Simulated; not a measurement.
# Bands by layer and vacuum level of monolayer HfTe3, part 2 of 2

How far below the vacuum do the levels of monolayer HfTe3 lie, and where along the normal do they sit? Spin–orbit coupling is left out of the bands unless a step names it.

DFT, PBEsol, plane-wave PAW, default files, scalar-relativistic.

So far: The starting structure; Layer-resolved bands, DOS and potential.

## (2) Layer-resolved bands, DOS and potential (continued)

The planar mean, electrostatic potential oscillates, so the rows of the table below give means over windows of 1 Å about each position, cut where the curve ends. Its maxima inside the range that stand out by 2 % of the span (Å: eV): 7.7: 0.420, 8.8: -3.62, 10.3: -0.255, 11.5: -0.255, 12.9: -3.62, 14.1: 0.420. Its minima: 7.1: -2.44, 8.4: -4.74, 9.6: -5.06, 10.9: -2.88, 12.2: -5.06, 13.3: -4.74, 14.6: -2.44.

From the Fermi level. The planar mean, electrostatic potential by z; means over each step:

```
z (Å)  planar mean, electrostatic potential (eV)
    0                                       5.03
    1                                       5.03
    2                                       5.03
    3                                       5.03
    4                                       5.02
    5                                       4.98
    6                                       4.23
    7                                     -0.685
    8                                      -2.22
    9                                      -4.07
   10                                      -2.57
   11                                      -1.66
   12                                      -3.59
   13                                      -4.07
   14                                      -1.28
   15                                      0.390
   16                                       4.65
   17                                       5.00
   18                                       5.02
   19                                       5.03
   20                                       5.03
   21                                       5.03
```

Shapes are the site's partial DOS without matrix elements, which overweights lines from ligand s bands. Table of intensity, Hf L-beta5 by emission energy less the core level's binding energy, zero at the Fermi level; read off at these points:

| emission energy less the core level's binding energy (eV) | intensity, Hf L-beta5 (% of the unpolarised maximum) |
| --- | --- |
| -14.50 | 9.49 |
| -14.00 | 10.8 |
| -13.50 | 12.4 |
| -13.00 | 14.2 |
| -12.50 | 16.3 |
| -12.00 | 18.4 |
| -11.50 | 20.5 |
| -11.00 | 22.3 |
| -10.50 | 23.7 |
| -10.00 | 24.6 |
| -9.50 | 25.2 |
| -9.00 | 25.6 |
| -8.50 | 26.3 |
| -8.00 | 27.6 |
| -7.50 | 29.7 |
| -7.00 | 32.8 |
| -6.50 | 37.1 |
| -6.00 | 42.7 |
| -5.50 | 49.4 |
| -5.00 | 57.3 |
| -4.50 | 65.8 |
| -4.00 | 74.8 |
| -3.50 | 83.5 |
| -3.00 | 91.4 |
| -2.50 | 97.2 |
| -2.00 | 99.9 |
| -1.88 | 100.0 |
| -1.50 | 98.6 |
| -1.00 | 93.0 |
| -0.50 | 83.9 |
| 0.00 | 72.8 |
| 0.50 | 61.4 |
| 1.00 | 51.0 |

Table of broadened DOS, unweighted empty DOS by E, zero at the Fermi level; read off at these points:

| E (eV) | broadened DOS, unweighted empty DOS (states/eV/cell) |
| --- | --- |
| -0.93 | 3.0e-5 |
| -0.72 | 0.00112 |
| -0.53 | 0.0194 |
| -0.33 | 0.154 |
| -0.12 | 0.575 |
| -0.03 | 0.847 |
| 0.07 | 1.06 |
| 0.38 | 1.10 |
| 0.57 | 1.37 |
| 0.78 | 2.11 |
| 0.97 | 2.62 |
| 1.18 | 2.61 |
| 1.38 | 2.44 |
| 1.57 | 2.81 |
| 1.77 | 4.49 |
| 1.98 | 6.83 |
| 2.17 | 8.05 |
| 2.48 | 8.00 |
| 2.67 | 8.09 |
| 2.88 | 8.23 |
| 3.08 | 7.96 |
| 3.27 | 7.21 |
| 3.48 | 6.64 |

Recipe: projected DOS times atomic cross section and asymmetry factor (unpolarised light, 45° from the beam), occupied states only, Fermi edge at 300 K, a Lorentzian width of 0.1 eV growing by 0.05 eV per eV of binding energy, and a resolution of 0.15 eV. Each atom is damped by exp[−depth/(λ cos θ)], θ = 0° from the normal, λ from the universal curve. Curves are cut 10 eV under the photon energy, above any shell that the free atom's threshold puts out of reach, or at the lower edge of the window: 11.2 eV at 21.2 eV, 14.7 eV at 100 eV, 14.7 eV at 150 eV, 14.7 eV at 1486.7 eV and 14.7 eV at 8047.8 eV. A star in tables and legends marks shells that hold the states left over by the projection (0.6 % of the filled ones), a stand-in for orbitals that the files don't project on. Matrix elements of the solid and inelastic losses aren't modelled, nor non-dipole terms, which matter above 3 keV.

Share of each shell in the spectrum's area (%), by photon energy:

```csv
shell,21.2 eV,100 eV,150 eV,1486.7 eV,8047.8 eV
Te 5s,0.4,3.2,1.7,3.4,28.7
Te 5p,51.2,4.7,2.3,6.1,31.0
Hf 5d,48.2,1.8,0.3,2.5,6.9
Hf 4f,0.0,90.2,95.7,87.7,32.1
```

Cross sections used, in Mb an electron:

| shell | 21.2 eV | 100 eV | 150 eV | 1486.7 eV | 8047.8 eV |
| --- | --- | --- | --- | --- | --- |
| Te 5s | 0.034 | 0.042 | 0.027 | 8.4e-4 | 3.3e-5 |
| Te 5p | 1.4 | 0.020 | 0.013 | 6.2e-4 | 1.4e-5 |
| Hf 5d | 4.4 | 0.045 | 0.0071 | 1.0e-3 | 1.2e-5 |
| Hf 4f | - | 0.39 | 0.50 | 0.0073 | 1.2e-5 |

Regions along c: top from 12.0 to 18.1 Å, middle from 9.7 to 12.0 Å.

States with weight above 0.08 nearest the zero at X of the zone, within the window kept, -5.7 to 3.4 eV (levels that the program groups as degenerate share a row):

```
E (eV)  weight, total  weight, top  weight, middle
 -1.39           1.00         0.45            0.10
 -1.39           1.00         0.45            0.09
 -1.23           1.00         0.40            0.19
 -1.22           1.00         0.40            0.19
 -0.16           1.00         0.30            0.40
 -0.16           1.00         0.30            0.40
  0.10           1.00         0.41            0.17
  0.11           1.00         0.41            0.17
  1.14           1.00         0.32            0.36
  1.14           1.00         0.32            0.37
```

States with weight above 0.08 nearest the zero at Γ of the zone, within the window kept, -5.7 to 3.4 eV (levels that the program groups as degenerate share a row):

```csv
E (eV),"weight, total","weight, top","weight, middle"
-1.78,1.00,0.27,0.46
-1.17,1.00,0.41,0.18
-0.81,1.00,0.33,0.33
-0.58,1.00,0.47,0.07
-0.52,1.00,0.47,0.07
-0.48,1.00,0.48,0.04
0.27,1.00,0.25,0.51
0.39,1.00,0.17,0.67
0.47,1.00,0.36,0.27
1.19,1.00,0.35,0.30
```

States with weight above 0.08 nearest the zero at Y of the zone, within the window kept, -5.7 to 3.4 eV (levels that the program groups as degenerate share a row):

```
E (eV)  weight, total  weight, top  weight, middle
 -3.95           2.00         0.51            0.98
 -2.83           2.00         0.38            1.25
 -2.35           2.00         0.91            0.17
 -1.99           2.00         0.81            0.38
 -1.87           2.00         0.49            1.02
 -0.96           2.00         0.82            0.37
  2.09           2.00         0.77            0.47
  2.42           2.00         0.85            0.29
  2.92           2.00         0.81            0.38
  3.32           2.00         0.90            0.21
```

States with weight above 0.08 nearest the zero at S of the zone, within the window kept, -5.7 to 3.4 eV (levels that the program groups as degenerate share a row):

| E (eV) | weight, total | weight, top | weight, middle |
| --- | --- | --- | --- |
| -3.58 | 2.00 | 0.78 | 0.44 |
| -2.22 | 2.00 | 0.88 | 0.24 |
| -1.77 | 2.00 | 0.84 | 0.32 |
| -1.77 | 2.00 | 0.84 | 0.32 |
| -1.58 | 2.00 | 0.52 | 0.96 |
| -1.03 | 2.00 | 0.86 | 0.29 |
| -0.23 | 2.00 | 0.89 | 0.23 |
| 2.22 | 2.00 | 0.55 | 0.89 |
| 2.42 | 2.00 | 0.78 | 0.44 |
| 2.97 | 2.00 | 0.74 | 0.52 |

The largest force component on a free atom is 0.104 eV/Å, so the geometry isn't quite at rest for these settings. At the Fermi level the DOS is 2.45 states/eV a cell, and on the broadened curves Te 5p holds 82 % of the total there.

## (3) Outcome

| Quantity | Value |
| --- | --- |
| work function | 5.03 eV |

What this shows: The Fermi level of monolayer HfTe3 lies 5.03 eV below the vacuum. At 21.2 eV the valence spectrum has its highest listed peaks within 10.8 eV at 1.2 eV (Hf 5d), 2.2 eV (Hf 5d), 3.1 eV (Te 5p), 4.0 eV (Te 5p) and 4.8 eV (Te 5p). At 1486.7 eV the valence spectrum has its highest listed peak within 13 eV at 12.3 eV (Hf 4f). The shell named is the one with most of the intensity, cross sections included, not always the one with most states there. In the main run, from 1486.7 eV towards hard X-rays the Te 5s share grows by 25 points, as its cross section falls more slowly with photon energy than those of the shells it gains on. The structure comes from a computed Materials Project entry, not from a measurement. The in-plane lattice is the parent's, not this functional's own. Semilocal functionals put filled localised shells such as Hf 4f too near the top of the filled states. Small or evenly spaced maxima in the DOS and spectra can be ripples of the k-mesh. Spin–orbit coupling is left out, which matters for the heavy atoms here.

Measured cost: 23 s on 8 threads of Arm Neoverse V2, shared host (SCF, states at listed k-points and DOS, PBEsol, HfTe3, 8 atoms, k-mesh 6×10×1, cutoff 420 eV).

[Logs are printed without paths, hosts, clocks, repeated set-up lines and the standing remarks that a program may print on its own settings, such as how far it seeks lower states.]

[Hosts, paths, dates, database ids (printed as entryN), source tags and the programs' standing remarks are cut or masked in the printed files.]

[Maps of the electrostatic potential energy from the program leave out the sawtooth potential of an applied field or a dipole correction, so their vacuum need not be flat; work functions include it.]
